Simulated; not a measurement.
# The hydrogen on a lattice site H_F in CsHgF3 (Pm-3m) at charge −1

Wanted: the geometry of H_F at charge −1 in CsHgF3 (Pm-3m), and the states that it brings. We take a cell of 40 host atoms with 1 F taken out and 1 H put in.

Main program and level: unnamed code; plane-wave PAW DFT, PBEsol; relaxation and single points of a defect supercell at fixed charge in a uniform background.

Most raw output is cut from this account.

### 1. The starting structure

The cell holds 40 atoms: 8 Cs, 8 Hg, 23 F and 1 H. Its edges and angles: a = 9.143 Å, b = 9.143 Å, c = 9.143 Å, α = 90.0°, β = 90.0°, γ = 90.0°. It derives from CsHgF3 (space group Pm-3m). Nearest the centre at fractional (0.250, 0.500, 0.250): H15 at 0.00 Å, Hg2 at 2.29 Å, Hg12 at 2.29 Å, F13 at 3.23 Å, F9 at 3.23 Å, F3 at 3.23 Å, F4 at 3.23 Å, F14 at 3.23 Å. The cell carries charge −1.

Structure file:

```xyz
40
Lattice="9.1429 0.0000 0.0000 0.0000 9.1429 0.0000 0.0000 0.0000 9.1429" Properties=species:S:1:pos:R:3 pbc="T T T"
Cs    0.0000    0.0000    0.0000
Hg    2.2857    2.2857    2.2857
F     0.0000    2.2857    2.2857
F     2.2857    2.2857    0.0000
F     2.2857    0.0000    2.2857
Cs    0.0000    0.0000    4.5715
Hg    2.2857    2.2857    6.8572
F     0.0000    2.2857    6.8572
F     2.2857    2.2857    4.5715
F     2.2857    0.0000    6.8572
Cs    0.0000    4.5715    0.0000
Hg    2.2857    6.8572    2.2857
F     0.0000    6.8572    2.2857
F     2.2857    6.8572    0.0000
H     2.2857    4.5715    2.2857
Cs    0.0000    4.5715    4.5715
Hg    2.2857    6.8572    6.8572
F     0.0000    6.8572    6.8572
F     2.2857    6.8572    4.5715
F     2.2857    4.5715    6.8572
Cs    4.5715    0.0000    0.0000
Hg    6.8572    2.2857    2.2857
F     4.5715    2.2857    2.2857
F     6.8572    2.2857    0.0000
F     6.8572    0.0000    2.2857
Cs    4.5715    0.0000    4.5715
Hg    6.8572    2.2857    6.8572
F     4.5715    2.2857    6.8572
F     6.8572    2.2857    4.5715
F     6.8572    0.0000    6.8572
Cs    4.5715    4.5715    0.0000
Hg    6.8572    6.8572    2.2857
F     4.5715    6.8572    2.2857
F     6.8572    6.8572    0.0000
F     6.8572    4.5715    2.2857
Cs    4.5715    4.5715    4.5715
Hg    6.8572    6.8572    6.8572
F     4.5715    6.8572    6.8572
F     6.8572    6.8572    4.5715
F     6.8572    4.5715    6.8572
```

Screening for the image-charge correction: ε∞ = 3.33, ε0 = 15.26, computed on the host (DFPT, PBEsol).

The cell's shortest repeat is 9.1 Å.

Spin is on, and the cell's moment is fixed at 1 μB.

### 2. Relaxing the atoms, PBEsol

Each atom starts 0.05 Å or so off its site in a random direction: a symmetric start keeps its symmetry, and would miss off-centre moves and Jahn–Teller distortions. Forces are taken at the zone centre alone. The cell holds 1 electron more than the neutral one, with a uniform background that keeps it neutral on the whole. The electron count is odd, so at least one spin is unpaired; this run locks the moment at 1 μB.

qm1_M1.relax/input.yaml

```yaml
crystal:
  lattice:
    - [4.57145785, 0.0, 0.0]
    - [0.0, 4.57145785, 0.0]
    - [0.0, 0.0, 4.57145785]
  atoms:
    - { symbol: Cs, position: [0.0, 0.0, 0.0] }
    - { symbol: Hg, position: [0.5, 0.5, 0.5] }
    - { symbol: F, position: [0.0, 0.5, 0.5] }
    - { symbol: F, position: [0.5, 0.5, 0.0] }
    - { symbol: F, position: [0.5, 0.0, 0.5] }
  supercell: [2, 2, 2]
  defects: [{ substitution: { at: 14, symbol: H } }]
total_charge: -1
basis:
  ecutwfc: 420
  xc_grid: 2
hamiltonian:
  xc: pbesol
kpoints:
  mp_grid: { grid: [1, 1, 1] }
magnetization:
  spin_polarized: true
  initial_magnetization: 1
  spin_locking: { lock_magnetization: hard }
scf:
  occupations: { method: fixed }
  max_iter: 60
output:
  forces: true
  charged_corrections: { epsilon: 3.33, static_epsilon: 15.26 }
relax:
  f_tol: 0.02
  max_steps: 80
  random_displacement: { amplitude: 0.05, seed: 6803 }
checkpoint:
  write: "../qm1_M1.relax.run"
  compress: false
  write_wavefunctions: true
  write_every: 100000
```

On the command line:

```console
$ dft run input.yaml --threads 4 --pin off --max-ram 6594MiB --backend cpu --events-out ev --progress --plain --runs-dir out
```

Wall time 72 s (4 threads of Arm Neoverse V2, shared host); peak memory 1.4 GiB; 4.6 min of CPU time.

Step by step:

```csv
step,energy less that of the first step (eV),largest force component (eV/Å)
1,0.0000,1.1153
2,-0.4244,0.6881
3,-0.6076,0.3148
4,-0.6669,0.3256
5,-0.6884,1.0249
6,-0.8065,0.1247
7,-0.8173,0.0545
8,-0.8199,0.1128
9,-0.8240,0.0284
10,-0.8247,0.0154
```

The atoms that moved most (Å, from the sites as typed, ahead of the random displacement, the mean shift of all atoms taken out):

```csv
atom,dx,dy,dz,length
F5,0.009,-0.397,-0.004,0.397
H15,-0.007,0.372,0.003,0.372
Hg12,-0.001,-0.266,0.001,0.266
Cs16,-0.086,0.009,0.080,0.118
Cs11,-0.080,0.009,-0.085,0.118
Cs36,0.080,0.010,0.084,0.116
Cs31,0.084,0.010,-0.079,0.116
F23,-0.060,0.074,0.004,0.095
```

The relaxed structure:

```xyz
40
Lattice="9.1429 0.0000 0.0000 0.0000 9.1429 0.0000 0.0000 0.0000 9.1429" Properties=species:S:1:pos:R:3 pbc="T T T"
Cs    0.0047   -0.0337    0.0093
Hg    2.2834    2.2386    2.2851
F     0.0570    2.3535    2.2811
F     2.2871    2.3631    0.0593
F     2.2925   -0.3887    2.2818
Cs    0.0070   -0.0327    4.5645
Hg    2.2832    2.3111    6.8568
F     0.0048    2.3160    6.8607
F     2.2786    2.3579    4.5113
F     2.2769    0.0497    6.8605
Cs   -0.0827    4.5888   -0.0858
Hg    2.2824    6.5992    2.2858
F    -0.0759    6.9086    2.3185
F     2.2497    6.8919   -0.0746
H     2.2766    4.9514    2.2882
Cs   -0.0880    4.5889    4.6514
Hg    2.2831    6.8829    6.8566
F    -0.0133    6.8360    6.8294
F     2.3159    6.9015    4.6449
F     2.2897    4.5774    6.8528
Cs    4.5591   -0.0354    0.0073
Hg    6.8544    2.3111    2.2853
F     4.5090    2.3677    2.2896
F     6.8503    2.3071    0.0070
F     6.8453    0.0497    2.2877
Cs    4.5619   -0.0345    4.5614
Hg    6.8544    2.2673    6.8568
F     4.5614    2.3032    6.8528
F     6.8582    2.3122    4.5636
F     6.8633   -0.0006    6.8535
Cs    4.6529    4.5893   -0.0799
Hg    6.8553    6.8829    2.2853
F     4.6436    6.8849    2.2524
F     6.8821    6.8455   -0.0115
F     6.8651    4.5774    2.2828
Cs    4.6486    4.5893    4.6552
Hg    6.8549    6.8724    6.8567
F     4.5801    6.8497    6.8843
F     6.8272    6.8402    4.5819
F     6.8502    4.5692    6.8584
```

The largest force component ends at 0.0154 eV/Å, within the tolerance of 0.02 eV/Å. The energy fell by 0.82 eV, counted from the randomly displaced start.

Neighbours of H15 at the end:

```csv
atom,distance (Å)
Hg12,1.648
Hg2,2.713
F33,3.057
F14,3.058
F19,3.059
F13,3.060
Cs16,3.363
Cs11,3.367
Cs36,3.370
Cs31,3.374
F23,3.415
F4,3.416
F9,3.416
F3,3.417
```

### 3. Single point

Defect states can disperse in a cell of this size, so the energy is taken again at a 2×2×2 shifted mesh, on the relaxed structure. This run also reports how far each state near the gap is spread, and the spin density at the nuclei.

The sampling is now a 2×2×2 shifted mesh.

qm1_M1.point/input.yaml

```yaml
crystal:
  checkpoint: "../qm1_M1.relax.run"
  host: checkpoint
total_charge: -1
basis:
  ecutwfc: 420
  xc_grid: 2
hamiltonian:
  xc: pbesol
kpoints:
  mp_grid: { grid: [2, 2, 2], shift: [0.5, 0.5, 0.5] }
magnetization:
  spin_polarized: true
  initial_magnetization: 1
  spin_locking: { lock_magnetization: hard }
scf:
  occupations: { method: fermi_dirac, width: 0.01 }
  max_iter: 60
output:
  forces: true
  eigenvalues: true
  charged_corrections:
    epsilon: 3.33
    static_epsilon: 15.26
    defect_position: [0.25, 0.5, 0.25]
  eigenstates: { localisation: true }
  populations: true
  efg: {}
  band_densities: [{ bands: [v1, v1] }, { bands: [c1, c1] }]
  write_density: true
  write_potential: true
  volumetric_format: npy
checkpoint:
  read: "../qm1_M1.relax.run"
  write: "../qm1_M1.point.run"
  compress: false
  write_wavefunctions: false
  write_every: 100000
```

The job ended after 1.9 min (4 threads; peak memory 3.7 GiB).

Under PBEsol at a 2×2×2 shifted mesh the largest force component on this structure is 0.32 eV/Å, so it isn't at rest in these settings.

From eigenstates.tsv, first k-point; energies on the run's zero. The participation number counts the atoms that a state is spread over, of 40; bands count from 0.

```csv
spin,band,energy (eV),occupation,participation,largest share on,share
down,191,4.483,1.00,21.5,Hg12,0.08
down,192,5.211,1.00,11.1,Hg2,0.16
down,193,5.275,1.00,13.7,Hg27,0.12
down,194,5.309,1.00,17.4,Hg37,0.09
down,195,5.406,1.00,15.2,Hg17,0.12
down,196,5.622,1.00,10.9,Hg12,0.21
down,197,7.311,0.00,23.1,Hg2,0.10
down,198,8.200,0.00,15.3,Hg2,0.19
down,199,8.618,0.00,16.9,Hg7,0.13
down,200,8.941,0.00,18.2,Hg27,0.16
down,201,9.236,0.00,22.6,Hg37,0.12
up,192,5.181,1.00,11.2,Hg2,0.16
up,193,5.253,1.00,13.6,Hg27,0.12
up,194,5.287,1.00,17.7,Hg37,0.08
up,195,5.371,1.00,14.8,Hg17,0.12
up,196,5.575,1.00,11.0,Hg12,0.21
up,197,7.231,1.00,22.8,Hg2,0.10
up,198,8.129,0.00,15.4,Hg2,0.19
up,199,8.556,0.00,16.7,Hg7,0.13
up,200,8.878,0.00,18.5,Hg27,0.15
up,201,9.181,0.00,22.9,Hg37,0.12
up,202,9.447,0.00,16.9,Hg17,0.12
```

Under PBEsol at the first k-point of a 2×2×2 shifted mesh, the highest filled state is spin up, spread over 23 of 40 atoms, and the lowest empty one, 0.08 eV above it, is spin down, spread over 23 of 40 atoms.

Löwdin populations of the atoms near the centre, and their excess over far atoms of the same element, which can also hold differences between inequivalent host sites (the log counts sites from 0):

```csv
atom,distance from the centre (Å),electrons,excess
H15,0.38,1.322,-
Hg12,2.03,18.740,0.111
Hg2,2.33,18.756,0.128
F23,3.13,7.674,-0.011
F4,3.14,7.674,-0.011
F9,3.14,7.674,-0.011
F3,3.14,7.674,-0.011
F33,3.30,7.691,0.006
```

The largest moments in the atoms' spheres: Hg2 0.04, Hg22 0.03, Hg7 0.03, Hg27 0.03, F33 0.02, F14 0.02 μB.

Contact couplings A = (2/3) μ0 ge μB gN μN ρs / (2S h), for each element's most abundant magnetic isotope:

```csv
atom,isotope,distance from the centre (Å),contact spin density (e/Å³),A (MHz)
Hg2,199Hg,2.33,59.1,7086.6
Hg27,199Hg,6.86,45.4,5450.9
Hg22,199Hg,5.10,43.3,5200.9
Hg7,199Hg,5.10,43.3,5200.9
Hg37,199Hg,6.86,24.6,2949.4
Hg32,199Hg,5.12,13.1,1575.7
Hg17,199Hg,5.12,13.1,1575.5
Hg12,199Hg,2.03,5.27,632.4
F23,19F,3.13,0.567,353.5
F4,19F,3.14,0.567,353.5
```

Spin density in the bc plane at fractional x = 0.250, through the centre, with atoms of Hg and F and H within 0.45 Å of it.

Ten even steps from '_' (-0.002 e/Å³) to '@' (0.060 e/Å³), each cell a mean:
```
____________....____________________..####..________
______________________________________::::__________
__________........__________________________________
________....____....________________..::....________
....__..::__..__....____::____________....__________
====__..::..**==..::__..@@==--..____..::::__________
::::__..::__--::....__..++::..________::..__________
________....____....________________..::::__________
________............__________________....__________
______________..____________________________________
______________..____________________..++++__________
____________::..______________________++++__________
__________..##++____________________..==--__________
____________....______________________..____________
________........____________________________________
______..::::::::....________________________________
______....__..____..______..::..____..____..________
______..__--@@++__....__..--++::__----::::::______..
______..__..++::__....__..::--..__..::......________
______..::..........______....______________________
______....::::....__________________________________
____________________________________________________
____________==--______________________::::__________
__________..++--______________________++--__________
```
Columns run along b (9.1 Å), rows up along c (9.1 Å). Atoms in or near the plane, at fractional coordinates: Hg at (0.24, 0.25), F at (0.26, 0.01), F at (0.96, 0.25), Hg at (0.25, 0.75), F at (0.26, 0.49), F at (0.01, 0.75), Hg at (0.72, 0.25), F at (0.75, 0.99), H at (0.54, 0.25), Hg at (0.75, 0.75), F at (0.75, 0.51), F at (0.50, 0.75).

Valence density in the bc plane at fractional x = 0.250, through the centre, with atoms of Hg and F and H within 0.45 Å of it. It is the smooth field of the valence electrons, not physical close to the nuclei.

Values in e/Å³, 13 rows by 16 columns, each cell a mean:
```
 0  0  0  2  3  1  0  0  0  0  0  3  5  1  0  0
 0  0  0  0  1  0  0  0  0  0  0  1  1  0  0  0
 5  1  1  6  8  2  0  3  4  1  1  6  8  2  0  2
 7  1  1  7 11  3  0  4  6  1  1  7 11  3  0  3
 0  0  0  1  1  0  0  0  0  0  0  1  1  0  0  0
 0  0  0  1  2  0  0  0  0  0  0  2  3  1  0  0
 0  0  0  4  9  2  0  0  0  0  0  4  8  1  0  0
 0  0  0  1  1  0  0  0  0  0  0  1  1  0  0  0
 0  0  0  2  3  1  0  0  0  0  1  3  2  0  0  1
 2  0  2 10 12  3  0  0  1  1  4 13  8  1  3  9
 1  0  1  4  5  1  0  0  0  0  2  5  3  0  1  3
 0  0  0  1  1  0  0  0  0  0  0  0  0  0  0  0
 0  0  0  4  8  1  0  0  0  0  0  3  6  1  0  0
```
Columns run along b (9.1 Å), rows up along c (9.1 Å). Atoms in or near the plane, at fractional coordinates: Hg at (0.24, 0.25), F at (0.26, 0.01), F at (0.96, 0.25), Hg at (0.25, 0.75), F at (0.26, 0.49), F at (0.01, 0.75), Hg at (0.72, 0.25), F at (0.75, 0.99), H at (0.54, 0.25), Hg at (0.75, 0.75), F at (0.75, 0.51), F at (0.50, 0.75).

[end of part 1 of 2]

[Logs are printed without paths, hosts, clocks, repeated set-up lines and the standing remarks that a program may print on its own settings, such as how far it seeks lower states.]

[Hosts, paths, dates, database ids (printed as entryN), source tags and the programs' standing remarks are cut or masked in the printed files.]

[A defect's name tells the site on which it was built; relaxed atoms can leave that site.]

[For some hosts the program warned that the k-mesh of the response run may be too coarse for force constants and the static dielectric constant; such warnings are not shown here.]
